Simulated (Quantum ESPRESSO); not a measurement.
# The (110) face of fcc Al (12-atom slab): surface electronic structure, part 5 of 8

How far below the vacuum do the levels of the (110) face of fcc Al (12-atom slab) lie, and where along the normal do they sit?

Measurements to set the runs against:
- Work function, clean Al(110): 4.28 eV (quoted literature experimental value). Quoted in “Microstructure, Corrosion and Mechanical Properties of TiC Particles/Al-5Mg Composite Fillers for Tungsten Arc Welding of 5083 Aluminum Alloy”, 2019, pmc:6766326.

Quantum ESPRESSO 7.5; DFT, PBEsol, plane waves, ultrasoft GBRV pseudopotentials, scalar-relativistic.

So far, work function, upper face (eV): step 5 (planar potential and vacuum level) 4.09.

### Step 6. Projected DOS and spectra (continued)

Window up to 2.0 eV. Shell moments, by row:

| element | shell | occupied states an atom | centre of occupied part (eV) | rms width of occupied part (eV) | centre up to the window's top (eV) | rms width up to the window's top (eV) |
| --- | --- | --- | --- | --- | --- | --- |
| Al | 3s | 0.9677 | -4.774 | 3.017 | -3.524 | 3.586 |
| Al | 3p | 1.99 | -4.12 | 2.721 | -2.909 | 3.24 |

The spectra weight each projected shell by its atomic cross section (Dirac–Hartree–Slater) and angular factor, for linear light with the analyser at 54.7° from the polarisation. Broadening, on top of any smearing of the DOS itself: a Gaussian of 0.3 eV and a Lorentzian of 0.1 eV plus 0.05 times the binding energy (full widths), Fermi edge at 77 K. Each atom is damped by exp[−depth/(λ cos θ)], θ = 0° from the normal, λ from the universal curve. Curves are cut 10 eV under the photon energy, above any shell that the free atom's threshold puts out of reach, or at the lower edge of the window: 11.2 eV at 21.2 eV, 11.5 eV at 100 eV, 11.5 eV at 600 eV, 11.5 eV at 1486.7 eV and 11.5 eV at 5950 eV. Dipole terms alone, which is rough above 3 keV; no background, satellites or final-state effects.

Share of each shell in the spectrum's area (%), by photon energy:

| shell | 21.2 eV | 100 eV | 600 eV | 1486.7 eV | 5950 eV |
| --- | --- | --- | --- | --- | --- |
| Al 3s | 51.7 | 39.5 | 65.6 | 80.9 | 93.9 |
| Al 3p | 48.3 | 60.5 | 34.4 | 19.1 | 6.1 |

At the Fermi level the DOS is 5.73 states/eV a cell, and on the broadened curves Al 3p holds 63 % of the total there.

### Step 7. Bands by layer

The bands are solved at chosen points on the fixed potential, and their plane-wave coefficients give each state's share by layer.

bands.in

```
&control
  calculation = 'bands'
  prefix = 'pes'
  outdir = './tmp'
  pseudo_dir = './pp'
  verbosity = 'high'
/
&system
  ibrav = 0
  nat = 12
  ntyp = 1
  ecutwfc = 40.0
  ecutrho = 200.0
  occupations = 'smearing'
  nbnd = 31
  smearing = 'fd'
  degauss = 0.00367
/
&electrons
  conv_thr = 7.2e-08
  mixing_beta = 0.3
  electron_maxstep = 120
  mixing_mode = 'local-TF'
  diago_full_acc = .true.
/
ATOMIC_SPECIES
Al 26.9815 al_pbesol_v1.uspp.F.UPF
CELL_PARAMETERS angstrom
 4.049610080 0.000000000 0.000000000
 0.000000000 2.863507630 0.000000000
 0.000000000 0.000000000 31.749287250
ATOMIC_POSITIONS crystal
Al 1.000000000 0.000000000 0.745042160
Al 0.500000000 0.500000000 0.705048630
Al 1.000000000 0.000000000 0.657760840
Al 0.500000000 0.500000000 0.613607620
Al 1.000000000 0.000000000 0.567643410
Al 0.500000000 0.500000000 0.522547800
Al 1.000000000 0.000000000 0.477452200
Al 0.500000000 0.500000000 0.432356590
Al 1.000000000 0.000000000 0.386392380
Al 0.500000000 0.500000000 0.342239160
Al 1.000000000 0.000000000 0.294951370
Al 0.500000000 0.500000000 0.254957840
K_POINTS crystal
36
 0.50000000 0.00000000 0.00000000 1
 0.43750000 0.00000000 0.00000000 1
 0.37500000 0.00000000 0.00000000 1
 0.31250000 0.00000000 0.00000000 1
 0.25000000 0.00000000 0.00000000 1
 0.18750000 0.00000000 0.00000000 1
 ! [... 28 more points ...]
 0.50000000 0.10000000 0.00000000 1
 0.50000000 0.05000000 0.00000000 1
```

Run with:

```
OMP_NUM_THREADS=1 mpirun -n 4 pw.x -nk 4 -in bands.in > bands.out
```

What it wrote:

```text
[banner, memory and clock lines left out]
Program PWSCF v.7.5 starts

          URL

     Atomic positions and unit cell read from directory:
     ./tmp/pes.save/

     Message from routine setup:
     using ibrav=0 with symmetry is DISCOURAGED, use correct ibrav instead

     G-vector sticks info

     bravais-lattice index     =            0
     lattice parameter (alat)  =       7.6527  a.u.
     unit-cell volume          =    2484.5179 (a.u.)^3
     number of atoms/cell      =           12
     number of atomic types    =            1
     number of electrons       =        36.00
     number of Kohn-Sham states=           31
     kinetic-energy cutoff     =      40.0000  Ry
     charge density cutoff     =     200.0000  Ry
     Exchange-correlation= SLA  PW   PSX  PSC
                           (   1   4  10   8   0   0   0)

     celldm(1)=   7.652654  celldm(2)=   0.000000  celldm(3)=   0.000000
     celldm(4)=   0.000000  celldm(5)=   0.000000  celldm(6)=   0.000000

     crystal axes: (cart. coord. in units of alat)
               a(1) = (   1.000000   0.000000   0.000000 )
               a(2) = (   0.000000   0.707107   0.000000 )
               a(3) = (   0.000000   0.000000   7.840085 )

     reciprocal axes: (cart. coord. in units 2 pi/alat)
               b(1) = (  1.000000  0.000000  0.000000 )
               b(2) = (  0.000000  1.414213  0.000000 )
               b(3) = (  0.000000  0.000000  0.127550 )

     PseudoPot. # 1 for Al read from file:
     ./pp/al_pbesol_v1.uspp.F.UPF
     Pseudo is Ultrasoft + core correction, Zval =  3.0
     Generated by new atomic code, or converted to UPF format
     Using radial grid of  893 points,  3 beta functions with:
                l(1) =   0
                l(2) =   1
                l(3) =   2
     Q(r) pseudized with  8 coefficients,  rinner =    0.900   0.900   0.900
                                                       0.900   0.900

     atomic species   valence    mass     pseudopotential
     Al                3.00    26.98150     Al( 1.00)

      8 Sym. Ops., with inversion, found ( 4 have fractional translation)

                                    s                        frac. trans.

      isym =  1     identity

 cryst.   s( 1) = (     1          0          0      )
                  (     0          1          0      )
                  (     0          0          1      )

 cart.    s( 1) = (  1.0000000  0.0000000  0.0000000 )
                  (  0.0000000  1.0000000  0.0000000 )
                  (  0.0000000  0.0000000  1.0000000 )

      isym =  2     180 deg rotation - cart. axis [0,0,1]

 cryst.   s( 2) = (    -1          0          0      )
                  (     0         -1          0      )
                  (     0          0          1      )

 cart.    s( 2) = ( -1.0000000  0.0000000  0.0000000 )
                  (  0.0000000 -1.0000000  0.0000000 )
                  (  0.0000000  0.0000000  1.0000000 )

      isym =  3     180 deg rotation - cart. axis [0,1,0]

 cryst.   s( 3) = (    -1          0          0      )    f =(  0.5000000 )
                  (     0          1          0      )       (  0.5000000 )
                  (     0          0         -1      )       (  0.0000000 )

 cart.    s( 3) = ( -1.0000000  0.0000000  0.0000000 )    f =(  0.5000000 )
                  (  0.0000000  1.0000000  0.0000000 )       (  0.3535535 )
                  (  0.0000000  0.0000000 -1.0000000 )       (  0.0000000 )

      isym =  4     180 deg rotation - cart. axis [1,0,0]

 cryst.   s( 4) = (     1          0          0      )    f =(  0.5000000 )
                  (     0         -1          0      )       ( -0.5000000 )
                  (     0          0         -1      )       (  0.0000000 )

 cart.    s( 4) = (  1.0000000  0.0000000  0.0000000 )    f =(  0.5000000 )
                  (  0.0000000 -1.0000000  0.0000000 )       ( -0.3535535 )
                  (  0.0000000  0.0000000 -1.0000000 )       (  0.0000000 )

      isym =  5     inversion

 cryst.   s( 5) = (    -1          0          0      )    f =(  0.5000000 )
                  (     0         -1          0      )       ( -0.5000000 )
                  (     0          0         -1      )       (  0.0000000 )

 cart.    s( 5) = ( -1.0000000  0.0000000  0.0000000 )    f =(  0.5000000 )
                  (  0.0000000 -1.0000000  0.0000000 )       ( -0.3535535 )
                  (  0.0000000  0.0000000 -1.0000000 )       (  0.0000000 )

      isym =  6     inv. 180 deg rotation - cart. axis [0,0,1]

 cryst.   s( 6) = (     1          0          0      )    f =(  0.5000000 )
                  (     0          1          0      )       (  0.5000000 )
                  (     0          0         -1      )       (  0.0000000 )

 cart.    s( 6) = (  1.0000000  0.0000000  0.0000000 )    f =(  0.5000000 )
                  (  0.0000000  1.0000000  0.0000000 )       (  0.3535535 )
                  (  0.0000000  0.0000000 -1.0000000 )       (  0.0000000 )

      isym =  7     inv. 180 deg rotation - cart. axis [0,1,0]

 cryst.   s( 7) = (     1          0          0      )
                  (     0         -1          0      )
                  (     0          0          1      )

 cart.    s( 7) = (  1.0000000  0.0000000  0.0000000 )
                  (  0.0000000 -1.0000000  0.0000000 )
                  (  0.0000000  0.0000000  1.0000000 )

      isym =  8     inv. 180 deg rotation - cart. axis [1,0,0]

 cryst.   s( 8) = (    -1          0          0      )
                  (     0          1          0      )
                  (     0          0          1      )

 cart.    s( 8) = ( -1.0000000  0.0000000  0.0000000 )
                  (  0.0000000  1.0000000  0.0000000 )
                  (  0.0000000  0.0000000  1.0000000 )

   Cartesian axes

     site n.     atom                  positions (alat units)
         1        Al     tau(   1) = (   1.0000000   0.0000000   5.8411939  )
         2        Al     tau(   2) = (   0.5000000   0.3535535   5.5276412  )
         3        Al     tau(   3) = (   1.0000000   0.0000000   5.1569009  )
         4        Al     tau(   4) = (   0.5000000   0.3535535   4.8107359  )
         5        Al     tau(   5) = (   1.0000000   0.0000000   4.4503726  )
         6        Al     tau(   6) = (   0.5000000   0.3535535   4.0968192  )
         7        Al     tau(   7) = (   1.0000000   0.0000000   3.7432658  )
         8        Al     tau(   8) = (   0.5000000   0.3535535   3.3897124  )
         9        Al     tau(   9) = (   1.0000000   0.0000000   3.0293491  )
        10        Al     tau(  10) = (   0.5000000   0.3535535   2.6831841  )
        11        Al     tau(  11) = (   1.0000000   0.0000000   2.3124438  )
[...]
k(   15) = (   0.0000000   0.4242639   0.0000000), wk =   0.0555556
        k(   16) = (   0.0000000   0.4949746   0.0000000), wk =   0.0555556
[...]
cryst. coord.
[...]
k(   29) = (   0.5000000   0.4000000   0.0000000), wk =   0.0555556
        k(   30) = (   0.5000000   0.3500000   0.0000000), wk =   0.0555556
        k(   31) = (   0.5000000   0.3000000   0.0000000), wk =   0.0555556
        k(   32) = (   0.5000000   0.2500000   0.0000000), wk =   0.0555556
        k(   33) = (   0.5000000   0.2000000   0.0000000), wk =   0.0555556
        k(   34) = (   0.5000000   0.1500000   0.0000000), wk =   0.0555556
        k(   35) = (   0.5000000   0.1000000   0.0000000), wk =   0.0555556
        k(   36) = (   0.5000000   0.0500000   0.0000000), wk =   0.0555556

     Dense  grid:   118405 G-vectors     FFT dimensions: (  36,  30, 288)

     Smooth grid:    84907 G-vectors     FFT dimensions: (  32,  24, 243)

     Dynamical RAM for                 wfc:       5.02 MB

     Dynamical RAM for     wfc (w. buffer):       5.02 MB

     Dynamical RAM for           str. fact:       1.81 MB

     Dynamical RAM for           local pot:       0.00 MB

     Dynamical RAM for          nlocal pot:      17.49 MB

     Dynamical RAM for                qrad:       0.32 MB

     Dynamical RAM for          rho,v,vnew:      12.54 MB

     Dynamical RAM for           G-vectors:       7.42 MB

     Dynamical RAM for          h,s,v(r/c):       0.18 MB

     Dynamical RAM for          <psi|beta>:       0.05 MB

     Dynamical RAM for                 psi:      10.04 MB

     Dynamical RAM for                hpsi:      10.04 MB

     Dynamical RAM for                spsi:      10.04 MB

     Dynamical RAM for      wfcinit/wfcrot:      10.06 MB

     Dynamical RAM for           addusdens:      33.88 MB

     The potential is recalculated from file :
     ./tmp/pes.save/charge-density

     negative rho (up, down):  3.028E-04 0.000E+00
     Starting wfcs are   48 randomized atomic wfcs

     Band Structure Calculation
     Davidson diagonalization with overlap

     Computing kpt #:     1  of     9 on this pool

     Computing kpt #:     2  of     9 on this pool

     Computing kpt #:     3  of     9 on this pool

     Computing kpt #:     4  of     9 on this pool

     Computing kpt #:     5  of     9 on this pool

     Computing kpt #:     6  of     9 on this pool

     Computing kpt #:     7  of     9 on this pool

     Computing kpt #:     8  of     9 on this pool

     Computing kpt #:     9  of     9 on this pool

     ethr =  2.00E-10,  avg # of iterations = 52.9

     End of band structure calculation

          k = 0.5000 0.0000 0.0000 ( 10656 PWs)   bands (ev):

    -6.3942  -6.3942  -6.0759  -6.0759  -5.5439  -5.5439  -4.7672  -4.7672
    -3.7955  -3.7955  -2.5595  -2.5595  -1.2374  -1.2374   0.2227   0.2227
     1.7906   1.7906   3.4579   3.4579   5.1299   5.1299   6.6590   6.6590
     7.8970   7.8970   8.7511   8.7511   8.8389   8.8389   9.9094

          k = 0.4375 0.0000 0.0000 ( 10636 PWs)   bands (ev):

    -6.9121  -6.5957  -6.0717  -5.8000  -5.4750  -5.3192  -4.9177  -4.4028
    -4.0853  -3.3457  -2.9405  -2.0525  -1.6555  -0.8209  -0.0817   0.5722
     1.5458   2.0912   3.2423   3.7377   4.9026   5.4234   6.3781   7.0293
     7.5091   8.2523   8.2848   8.4643   9.1929   9.3051   9.3478

          k = 0.3750 0.0000 0.0000 ( 10642 PWs)   bands (ev):

    -7.3655  -7.0457  -6.5140  -5.7436  -5.1414  -4.8784  -4.7196  -4.3026
    -3.5549  -3.5219  -2.5234  -2.1583  -1.3431  -0.8416   0.1462   0.6029
     1.7251   2.1389   3.4006   3.7756   5.0578   5.4071   6.5570   6.8642
     7.6273   7.7570   7.8381   8.0077   8.0807   8.5466   8.9282

          k = 0.3125 0.0000 0.0000 ( 10642 PWs)   bands (ev):

    -7.7503  -7.4289  -6.8942  -6.1176  -5.1490  -4.4252  -4.1020  -3.9532
    -3.5463  -2.8756  -2.4501  -1.8479  -1.1179  -0.6940   0.4021   0.7279
     1.9809   2.2496   3.6131   3.8945   5.1769   5.5629   6.3828   6.4991
     6.7084   7.0396   7.1984   7.3847   7.5172   7.9011   8.4417

          k = 0.2500 0.0000 0.0000 ( 10641 PWs)   bands (ev):

    -8.0660  -7.7435  -7.2069  -6.4273  -5.4525  -4.2379  -3.6365  -3.3337
    -2.8467  -2.7982  -1.9983  -1.4285  -1.0503  -0.1627   0.3716   1.2646
     1.9415   2.7826   3.5450   4.4308   5.0268   5.0732   5.3573   5.8945
     6.1595   6.2935   6.6056   7.0590   7.1125   7.5555   7.8534

          k = 0.1875 0.0000 0.0000 ( 10665 PWs)   bands (ev):

    -8.3120  -7.9887  -7.4508  -6.6693  -5.6914  -4.4692  -3.0854  -2.7981
[...]
5.5023   5.9959   6.2989   6.7407   6.8828   7.0815   7.4456

          k = 0.1250 0.0000 0.0000 ( 10695 PWs)   bands (ev):

[...]
5.1824   5.8281   6.2273   6.3096   6.6693   6.7226   7.6716

          k = 0.0625 0.0000 0.0000 ( 10695 PWs)   bands (ev):

[...]
5.3239   5.5642   5.7276   6.4137   6.5538   6.8010   7.1604

          k = 0.0000 0.0000 0.0000 ( 10697 PWs)   bands (ev):

[...]
4.8156   5.6936   6.0503   6.0729   6.5021   6.6216   7.3429

          k = 0.0000 0.0707 0.0000 ( 10705 PWs)   bands (ev):

[...]
4.8534   5.7017   6.0920   6.1022   6.4882   6.5251   6.9849

          k = 0.0000 0.1414 0.0000 ( 10713 PWs)   bands (ev):

[...]
4.9621   5.3682   5.4546   6.1998   6.2171   6.2314   6.4137

          k = 0.0000 0.2121 0.0000 ( 10665 PWs)   bands (ev):

[...]
4.5682   4.9411   5.1289   5.2467   5.6680   6.2744   6.3502

          k = 0.0000 0.2828 0.0000 ( 10651 PWs)   bands (ev):

[...]
4.1129   4.4629   5.0288   5.2324   5.3262   5.4825   6.4214

          k = 0.0000 0.3536 0.0000 ( 10611 PWs)   bands (ev):

[...]
4.1845   4.1928   4.7518   4.8544   5.5745   5.6065   6.0479

          k = 0.0000 0.4243 0.0000 ( 10589 PWs)   bands (ev):

[...]
3.9787   4.5712   4.6491   5.0378   5.1610   6.0407   6.0627

          k = 0.0000 0.4950 0.0000 ( 10585 PWs)   bands (ev):

[...]
4.0317   4.4976   4.9788   5.1871   5.5111   5.6084   6.4665

[...]
k = 0.5000 0.5657 0.0000 ( 10588 PWs)   bands (ev):

[...]
3.1764   3.1764   3.9029   3.9029   4.5775   4.5775   5.0864

          k = 0.5000 0.4950 0.0000 ( 10616 PWs)   bands (ev):

[...]
3.5335   3.5335   4.1980   4.1980   4.8581   4.8581   5.6075

          k = 0.5000 0.4243 0.0000 ( 10638 PWs)   bands (ev):

[...]
3.9086   3.9086   4.7891   4.7891   5.2327   5.2327   5.9495

          k = 0.5000 0.3536 0.0000 ( 10642 PWs)   bands (ev):

[...]
4.5805   4.5805   5.2722   5.2722   5.9440   5.9440   6.4172

          k = 0.5000 0.2828 0.0000 ( 10636 PWs)   bands (ev):

[...]
5.3495   5.3495   6.1510   6.1510   6.4367   6.4367   7.1761

          k = 0.5000 0.2121 0.0000 ( 10612 PWs)   bands (ev):

[...]
-3.4022  -3.4022  -2.1679  -2.1679  -0.8532  -0.8532   0.5996   0.5996
     2.1542   2.1542   3.7891   3.7891   5.3181   5.3181   5.8734   5.8734
     6.2392   6.2392   6.9576   6.9576   7.3859   7.3859   7.6661

          k = 0.5000 0.1414 0.0000 ( 10638 PWs)   bands (ev):

    -6.2162  -6.2162  -5.8984  -5.8984  -5.3669  -5.3669  -4.5911  -4.5911
    -3.6205  -3.6205  -2.3852  -2.3852  -1.0664  -1.0664   0.3908   0.3908
     1.9537   1.9537   3.6107   3.6107   5.2537   5.2537   6.6602   6.6602
     7.3023   7.3023   7.7674   7.7674   8.3292   8.3292   8.3637

          k = 0.5000 0.0707 0.0000 ( 10628 PWs)   bands (ev):

    -6.3497  -6.3497  -6.0315  -6.0315  -5.4996  -5.4996  -4.7231  -4.7231
    -3.7517  -3.7517  -2.5159  -2.5159  -1.1946  -1.1946   0.2648   0.2648
     1.8316   1.8316   3.4967   3.4967   5.1635   5.1635   6.6790   6.6790
     7.8944   7.8944   8.6016   8.6016   8.7857   8.7857   9.1318

     XML data file, pseudopotentials, collected wavefunctions

                                        0.00s GPU  (     583 calls)
```

Wall time 63 s (4 MPI ranks of Arm Neoverse V1, shared host); 4.2 min of CPU time.

A(k,E), total over k along the path and E. Zero: Fermi level.

Ten even steps from '0' (0.0 eV⁻¹) to '9' (9.7 eV⁻¹), each cell a mean:
```
0000133134331332484440333150333370000
0000143321123414435545400303141230000
1123130012245332536443022404323414321
2210003222222337140543551071413500022
0000125322224463320165303302043400000
0112010322334542503253353423416042000
4121102234215235130005433021074001334
0100112323562623202238540433841300000
0001020264212340011100544413280030000
2112102222224331000000254264402003322
2210220222352033210002374522901300012
0001013334300012213441008477030030000
0212101300000102210000333747304003310
3120221000011003221233103584010300023
0302124111200010312200341393320040000
1031020000000200231134133623013003421
2102320000011001023202435104320400012
0210211112100020243443460000433033000
3033200000000102004456400000332300343
0313200000011010224440000000043143000
3131011111100101020000000000007321433
0321000000001100120000000000000623100
```
Columns: k along the path (Å⁻¹) from 0 to 3.75 (not evenly spaced); rows upwards: E (eV) from -7.7 to 2.44.

(Part 5 of 8 ends here.)

[Logs are printed without paths, hosts, clocks, repeated set-up lines and the standing remarks that a program may print on its own settings, such as how far it seeks lower states.]

[Hosts, paths, dates, database ids (printed as entryN), source tags and the programs' standing remarks are cut or masked in the printed files.]

[Maps of the electrostatic potential energy from the unnamed code leave out the sawtooth potential of an applied field or a dipole correction, so their vacuum need not be flat; work functions include it.]
